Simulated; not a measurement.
# NiCl2: parallel and opposed starts, part 2 of 2

Aim: find out whether NiCl2 carries moments, and which collinear order costs least.

Plane-wave spin-polarised DFT; first run at PBEsol with U = 6 eV on Ni d; each input names its own settings.

So far, largest site moment (μB): step 2 (run 1 (ferro +)) 1.70; step 3 (run 2 (antiferro q=(1/2,1/2,1/2) +−)) 1.69; step 4 (order 3, typed as antiferro q=(0,1/2,1/2) +−) 1.70.

The database entry behind the starting cell differs from later determinations by our own check (an axis about 1.8 % long against later determinations), so it need not match the best structure at ambient conditions.

## 5. Run 4 (antiferro q=(0,0,1/2) +−)

Level of this step: PBEsol with U = 6 eV on Ni d; plane-wave spin-polarised DFT, collinear, default PAW files, self-consistent single point.

A self-consistent run from these starting moments shows which magnetic state they lead to.

The shells start from the occupation matrices of the lowest run so far, in the hope that the orders share one orbital state.

This order needs a doubled cell of 6 atoms.

This run holds the same structure in another cell (b 12.259 → 6.130 Å, c 11.736 → 12.259 Å, α 16.8 → 33.6°, β 29.5 → 33.6°).

input.yaml reads:

```yaml
crystal:
  lattice:
    - [1.7715, 1.0227760019, 5.7783333333]
    - [-1.7715, 1.0227760019, 5.7783333333]
    - [0.0, -4.0911040074, 11.5566666666]
  atoms:
    - { symbol: Ni, position: [0.0, 0.0, 0.0], spin: 2.0 }
    - { symbol: Ni, position: [0.0, 0.0, 0.5], spin: -2.0 }
    - { symbol: Cl, position: [0.25, 0.25, 0.125] }
    - { symbol: Cl, position: [0.25, 0.25, 0.625] }
    - { symbol: Cl, position: [0.75, 0.75, 0.375] }
    - { symbol: Cl, position: [0.75, 0.75, 0.875] }
magnetization:
  spin_polarized: true
kpoints:
  mp_grid: { grid: [10, 10, 5] }
hamiltonian:
  xc: pbesol
  hubbard:
    occupation_matrices:
      a0_more:
        matrix:
          - [0.998, 0.0, 0.0, 0.0, 0.0]
          - [0.0, 0.998, 0.0, 0.0, 0.0]
          - [0.0, 0.0, 0.998, 0.0, 0.0]
          - [0.0, 0.0, 0.0, 0.998, 0.0]
          - [0.0, 0.0, 0.0, 0.0, 0.998]
      a0_less:
        matrix:
          - [0.9971, 0.0, 0.0, 0.0, 0.0]
          - [0.0, 0.4357, 0.0, 0.0, 0.3909]
          - [0.0, 0.0, 0.4357, 0.3909, 0.0]
          - [0.0, 0.0, 0.3909, 0.7246, 0.0]
          - [0.0, 0.3909, 0.0, 0.0, 0.7246]
    sites:
      - { site: 0, l: d, u_eff: 6.0, starting_ns: [{ spin: up, occupation_matrix: a0_more }, { spin: down, occupation_matrix: a0_less }] }
      - { site: 1, l: d, u_eff: 6.0, starting_ns: [{ spin: up, occupation_matrix: a0_less }, { spin: down, occupation_matrix: a0_more }] }
scf:
  occupations: { method: fermi_dirac, width: 0.05 }
  lower_state_search: "off"
checkpoint:
  write: ground.run
  compress: false
  write_wavefunctions: false
  write_every: 100000
```

Command:

```
$ dft run input.yaml --threads 4 --pin off --max-ram 8192MiB --backend cpu --events-out ev --progress --plain --runs-dir out
```

Numbers of over 12 decimals in the logs are rounded to 6 here.

The program printed:

```text
[...]
Crystal: 6 atoms, lattice volume = 125.634 Å³
Basis set: ecut = 420 eV, 2451 PW (Γ)
Bands: 41, of which v1, the nominal top of the filled ones, is band 32 counted from 1 (31 counted from 0)
Symmetry: 4 space group operations
[...]
k-points: 141 of 500
[...]
Starting moments: Σ|m| = 4 μB on 2 of 6 sites
[...]
Free energy (F): -15853.830980 eV
[...]
Internal energy: -15853.830980 eV  (E = F + TS)
E sigma→0 (E₀):  -15853.830980 eV
Fermi energy:    5.284230 eV
[...]
--- Specified on-site occupations, and those of the state reported ---
  electrons in the specified blocks: 16.6154 specified, 16.6118 found
[...]
Occupation matrices written to <dir>
[key lines of the parts left out:]
SCF converged after 17 iterations
Magnetization: 0.0000 μB (32.0000 up, 32.0000 down)
```

Wall time 22 s (4 threads of Arm Neoverse V1, shared host); peak memory 1.4 GiB; 85 s of CPU time.

The run ends antiferromagnetic, with moments up to 1.70 μB, 1.76 meV an atom above the first run in free energy.

## 6. Start 5: ferro +

An open shell under U can end in several orbital states, so this order is run again from the occupation matrices of the lowest run so far.

input.yaml reads:

```yaml
crystal:
  lattice:
    - [1.7715, 1.0227760019, 5.7783333333]
    - [-1.7715, 1.0227760019, 5.7783333333]
    - [0.0, -2.0455520037, 5.7783333333]
  atoms:
    - { symbol: Ni, position: [0.0, 0.0, 0.0], spin: 2.0 }
    - { symbol: Cl, position: [0.25, 0.25, 0.25] }
    - { symbol: Cl, position: [0.75, 0.75, 0.75] }
magnetization:
  spin_polarized: true
kpoints:
  mp_grid: { grid: [10, 10, 10] }
hamiltonian:
  xc: pbesol
  hubbard:
    occupation_matrices:
      a0_more:
        matrix:
          - [0.998, 0.0, 0.0, 0.0, 0.0]
          - [0.0, 0.998, 0.0, 0.0, 0.0]
          - [0.0, 0.0, 0.998, 0.0, 0.0]
          - [0.0, 0.0, 0.0, 0.998, 0.0]
          - [0.0, 0.0, 0.0, 0.0, 0.998]
      a0_less:
        matrix:
          - [0.9971, 0.0, 0.0, 0.0, 0.0]
          - [0.0, 0.4357, 0.0, 0.0, 0.3909]
          - [0.0, 0.0, 0.4357, 0.3909, 0.0]
          - [0.0, 0.0, 0.3909, 0.7246, 0.0]
          - [0.0, 0.3909, 0.0, 0.0, 0.7246]
    sites:
      - { site: 0, l: d, u_eff: 6.0, starting_ns: [{ spin: up, occupation_matrix: a0_more }, { spin: down, occupation_matrix: a0_less }] }
scf:
  occupations: { method: fermi_dirac, width: 0.05 }
  lower_state_search: "off"
checkpoint:
  write: ground.run
  compress: false
  write_wavefunctions: false
  write_every: 100000
```

The program printed:

```text
[...]
Crystal: 3 atoms, lattice volume = 62.817 Å³
Basis set: ecut = 420 eV, 1219 PW (Γ), FFT grids on a1−a3, a2−a3, a3
Bands: 21, of which v1, the nominal top of the filled ones, is band 16 counted from 1 (15 counted from 0)
Symmetry: 12 space group operations
[...]
k-points: 116 of 1000
[...]
Starting moments: Σ|m| = 2 μB on 1 of 3 sites
[...]
Per-site moments (μB) at R_I (Å): [(1.695679, 1.032990), (0.122684, 1.032990), (0.122684, 1.032990)]
Free energy (F): -7926.920771 eV
[...]
Internal energy: -7926.920771 eV  (E = F + TS)
E sigma→0 (E₀):  -7926.920771 eV
Fermi energy:    5.277243 eV
[...]
--- Specified on-site occupations, and those of the state reported ---
  electrons in the specified blocks: 8.3077 specified, 8.3093 found
[...]
Occupation matrices written to <dir>
[key lines of the parts left out:]
SCF converged after 13 iterations
Magnetization: 2.0000 μB (17.0000 up, 15.0000 down)
```

The job ended after 7 s (4 threads; peak memory 0.54 GiB; 26 s of CPU time).

The run ends ferromagnetic, with moments up to 1.70 μB.

It ends on the same state as the earlier run of this order.

## 7. Energies of the orders

Lowest of the starts tried; no proof of the ground state. Ranking, by row:

| typed order | final state | order kept | energy over the lowest (meV an atom) | energy (meV a magnetic atom) | largest moment (μB) | net moment (μB a cell) | atoms |
| --- | --- | --- | --- | --- | --- | --- | --- |
| antiferro q=(1/2,1/2,1/2) +- | antiferromagnetic | yes | 0 | 0 | 1.694 | 0 | 6 |
| ferro + | ferromagnetic | yes | 0.611 | 1.833 | 1.696 | 2 | 3 |
| antiferro q=(0,0,1/2) +- | antiferromagnetic | yes | 2.371 | 7.114 | 1.7 | 0 | 6 |
| antiferro q=(0,1/2,1/2) +- | antiferromagnetic | yes | 2.886 | 8.659 | 1.702 | 0 | 6 |

## 8. Check by the couplings

Couplings from a run on the lowest state (constrained moments), the nearest shells, then any above a tenth of the largest J:

| pair | distance (Å) | mean J (meV) | range within the shell (meV) |
| --- | --- | --- | --- |
| Ni–Ni | 3.54 | 0.884 | 0 |
| Ni–Ni | 6.13 | 0.0101 | 0.0054 |
| Ni–Ni | 7.08 | -0.157 | 0.052 |
| Ni–Ni | 7.92 | -0.0143 | 0 |
| Ni–Ni | 9.37 | -3.5e-4 | 0 |
| Ni–Ni | 10.02 | -3.6e-4 | 0 |

With E = −Σ J e·e over ordered pairs, summed pair by pair out to 10.63 Å, the orders cost (meV a magnetic atom):

| typed order | self-consistent | from the couplings |
| --- | --- | --- |
| antiferro q=(1/2,1/2,1/2) +- | 0.0 | 0.0 |
| ferro + | 1.8 | 1.8 |
| antiferro q=(0,0,1/2) +- | 7.1 | 7.3 |
| antiferro q=(0,1/2,1/2) +- | 8.7 | 8.8 |

## 9. Outcome

| Item | Value |
| --- | --- |
| lowest state found | antiferromagnetic (typed antiferro q=(1/2,1/2,1/2) +−) |
| largest site moment in that state | 1.69 μB |
| net moment a cell in that state | 0 μB |
| next state | ferromagnetic, 1.83 meV a magnetic atom higher |

Of the runs that finished, the antiferromagnetic state from the start «antiferro q=(1/2,1/2,1/2) +−» lies lowest, with moments up to 1.69 μB, 1.8 meV a magnetic atom below the next, a ferromagnetic state. The two lowest states lie so close that the mesh, the functional or spin–orbit coupling could swap them. The moments on Ni change by no more than 1 % between the orders, so they keep their size. The couplings rank the orders as the self-consistent runs do; the largest miss is 0.177 meV, on an order at 7.11 meV.

Caveats: Only 4 distinct end states were reached, which is no proof of the ground state: further patterns and wavevectors are not in the ranking. The cell is a database entry; whether it is the phase that this substance takes at low temperature was not checked, so the results belong to this structure alone. The program's own search for lower states was off in the run that this rests on.

[Logs and program files are shortened in this print: banners, set-up blocks, solver, clock and traceback lines can be left out without a mark of their own.]

[Logs are printed without paths, hosts, clocks, repeated set-up lines and the standing remarks that a program may print on its own settings, such as how far it seeks lower states.]

[Hosts, paths, dates, database ids (printed as entryN), source tags and the programs' standing remarks are cut or masked in the printed files.]

[Where a cell is said to come from a database of computed structures, the database is the Materials Project.]
